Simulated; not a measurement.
# Tight-binding levels, t₂g bandwidth and U/W of cubic ScF₃ at 3% expanded volume

## Why I want these numbers

In ScF₃ the scandium 3d shell is formally empty, and electrons added by doping would go into the t₂g bands. Whether band theory is a fair start for them depends on how the repulsion $U$ of two electrons on one Sc site compares with the bandwidth $W$. I want both the width and the levels from a few hoppings, to see how much of the full bands so short a list can carry.

The cell is cubic, $Pm\bar{3}m$, with straight Sc–F–Sc bridges. The starting structure came from the Crystallography Open Database, and its volume was then increased by 3%. Real ScF₃ has soft rotations of its octahedra, which bend these bridges; my static lattice ignores them.

## The band of one orbital

I start from the Bloch sum of one orbital per site,

$$\varepsilon(\mathbf k)=\varepsilon_0+\sum_{\mathbf R}t(\mathbf R)\,e^{i\mathbf k\cdot\mathbf R}.$$

For the xy orbital I keep the four neighbours along x and y, the two along z, and the four on the diagonals of the xy plane. I drop the diagonals that leave this plane, where I expect little overlap, and everything further away, because the hopping should fall quickly with distance. Pairing $\mathbf R$ with $-\mathbf R$ gives

$$\varepsilon_{xy}=\varepsilon_0+2t_1(\cos k_xa+\cos k_ya)+2t_z\cos k_za+4t_2\cos k_xa\cos k_ya .$$

The yz and zx bands follow by permutation. Hopping between different t₂g orbitals enters with products of two sines, so it vanishes at Γ, X, M and R. There the orbitals do not mix, every cosine is ±1, and the levels are plain sums.

| quantity | symbol | value | unit | origin |
| --- | --- | --- | --- | --- |
| on-site level, from the Fermi level | $\varepsilon_0$ | 3.853 | eV | computed [1] |
| hopping of an xy orbital to the next site along x or y (ddπ) | $t_1$ | −0.1877 | eV | computed [1] |
| hopping of an xy orbital to the next site along z (ddδ) | $t_z$ | −0.00870 | eV | computed [1] |
| hopping of an xy orbital along the diagonal of its own plane | $t_2$ | −0.01310 | eV | computed [1] |
| constrained-RPA U of the t₂g shell | $U$ | 7.07 | eV | computed [1] |

[1] Computed: unnamed code, constrained RPA on LDA, plane waves, PAW.

The main hopping $t_1$ runs through the fluorine p orbital and is of order $-t_{pd\pi}^2/\Delta$, with $\Delta$ the p–d separation; hence its negative sign. The direct route $t_z$ is some twenty times weaker.

## The levels

At Γ all cosines are +1, and the three orbitals are degenerate:

$$E_\Gamma=\varepsilon_0+4t_1+2t_z+4t_2$$

$$E_\Gamma=3.853+4(-0.1877)+2(-0.00870)+4(-0.01310)=3.032\ \text{eV}.$$

At X $=(\pi,0,0)/a$ the yz orbital notices only that its weak, out-of-plane hopping has changed sign:

$$E_X^{yz}=3.853+4(-0.1877)-2(-0.00870)+4(-0.01310)=3.067\ \text{eV}.$$

From Γ to X this band rises by only $-4t_z$, or about 0.035 eV. It is nearly two-dimensional, although the crystal is cubic.

For xy and zx at X, the two $t_1$ terms cancel and the diagonal term changes sign:

$$E_X^{xy}=\varepsilon_0+2t_z-4t_2=3.853+2(-0.00870)-4(-0.01310)=3.888\ \text{eV}.$$

At M $=(\pi,\pi,0)/a$ the xy orbital has both in-plane cosines at −1:

$$E_M^{xy}=3.853-4(-0.1877)+2(-0.00870)+4(-0.01310)=4.534\ \text{eV}.$$

The other two orbitals at M lie at $\varepsilon_0-2t_z-4t_2$, which is again $-4t_z$ above the twofold level at X.

At R all cosines are −1, and the level is threefold again:

$$E_R=3.853-4(-0.1877)-2(-0.00870)+4(-0.01310)=4.569\ \text{eV}.$$

These energies are counted from the Fermi level of the calculation. In an insulator its place within the gap is partly a convention, so I put weight only on the differences.

## Width and U/W

Each cosine enters the one-orbital band linearly, so its extremes lie where the cosines are ±1. With these hoppings they are Γ and R. The orbitals do mix at general $\mathbf k$, but in the full calculation this pushes no level outside the range from Γ to R. The diagonal hopping $t_2$ has the same effect at both ends and drops out:

$$W=E_R-E_\Gamma=-8t_1-4t_z=4.569-3.032=1.537\ \text{eV}.$$

$$\frac{U}{W}=\frac{7.07}{1.537}=4.60 .$$

The ratio is proportional to $U$ and very nearly inverse to $t_1$. An error of ten per cent in each, which I would not rule out, moves it by at most about one unit. One bias has a known direction: LDA makes the gap too small and the screening therefore too strong, so $U$ is probably too low. Both $U$ and the hoppings also belong to this choice of orbitals and energy window.

Two electrons on one Sc site thus repel each other far more strongly than the band can repay in kinetic energy. That does not make ScF₃ a Mott insulator: its t₂g shell is empty, and its gap separates filled fluorine states from empty scandium states. A few doped electrons can also avoid one another. Near one electron per Sc the ratio would be a serious warning against plain band theory, though Hund coupling and the threefold degeneracy would then matter too.

## Against the directly solved bands

| quantity | by hand | reference | unit | hand value less reference |
| --- | --- | --- | --- | --- |
| Γ, against the Kohn-Sham level solved directly | 3.032 | 3.031 (a) | eV | +0.0010 |
| X, single level | 3.067 | 3.069 (a) | eV | −0.0020 |
| X, twofold level | 3.888 | 3.895 (a) | eV | −0.0070 |
| M, single level | 4.534 | 4.542 (a) | eV | −0.0080 |
| R | 4.569 | 4.584 (a) | eV | −0.015 |
| width R − Γ | 1.537 | 1.553 (a) | eV | −0.016 (−1.0 %) |

(a) Full calculation, as in [1].

The reference is the set of Kohn–Sham levels from which the hoppings were themselves projected. The agreement therefore says nothing about LDA; it measures what I lost by cutting off the longer hoppings. Some of these are known for the xy orbital:

hoppings of an xy orbital to its own kind that the model leaves out, as far as the run's list of twelve distinct elements holds them (steps in lattice constants: two in the plane, one along z) (computed: unnamed code, constrained RPA on LDA, plane waves, PAW):

| step | t (eV) |
| --- | --- |
| (2, 0, 0) | 0.00190 |
| (2, 1, 0) | −7.00×10⁻⁴ |
| (2, 2, 0) | −3.00×10⁻⁴ |
| (2, 0, 1) | −1.00×10⁻⁴ |

The steps (2, 0, 0) and (2, 2, 0) have only even components, so their phases are +1 at all four points. With four neighbours each, they raise every level by about 0.006 eV and leave the width alone.

The steps (2, 1, 0) and (2, 0, 1) have eight neighbours each and one odd component. They contribute $8t$ at Γ and $-8t$ at R, together about −0.006 eV and +0.006 eV. At Γ the two groups cancel, so the close hit there is partly luck. At R they add to about 0.013 eV, most of the 0.015 eV by which my level is too low.

For the width, the odd steps add $-16t$ each, together about 0.013 eV of the missing 0.016 eV. This much is shown by the listed hoppings. The remaining 0.003 eV is partly rounding, since an uncertainty in the fourth decimal of $t$ is multiplied by sixteen.

The likely source of the rest is the step (1, 1, 1), for which the list has no value. It too has eight neighbours and changes the width by $-16t$, so about −0.0002 eV suffices. The same sign lowers the xy level at M, where the listed hoppings overcorrect: they add about 0.011 eV where 0.008 eV is needed. The directly solved levels at Γ, X, M and R, taken together, do call for a hopping of about this size and sign. The step (1, 0, 1), also without a value, cannot help with the width, because it shifts Γ and R equally. For $U/W$ the whole matter is worth one per cent, well below the doubt in $U$.

Run time: 17 s on 4 threads of Arm Neoverse V2, shared host (SCF and constrained RPA, LDA, ScF3, 4 atoms, k-mesh 6×6×6, cutoff 420 eV, screening k-mesh 4×4×4).
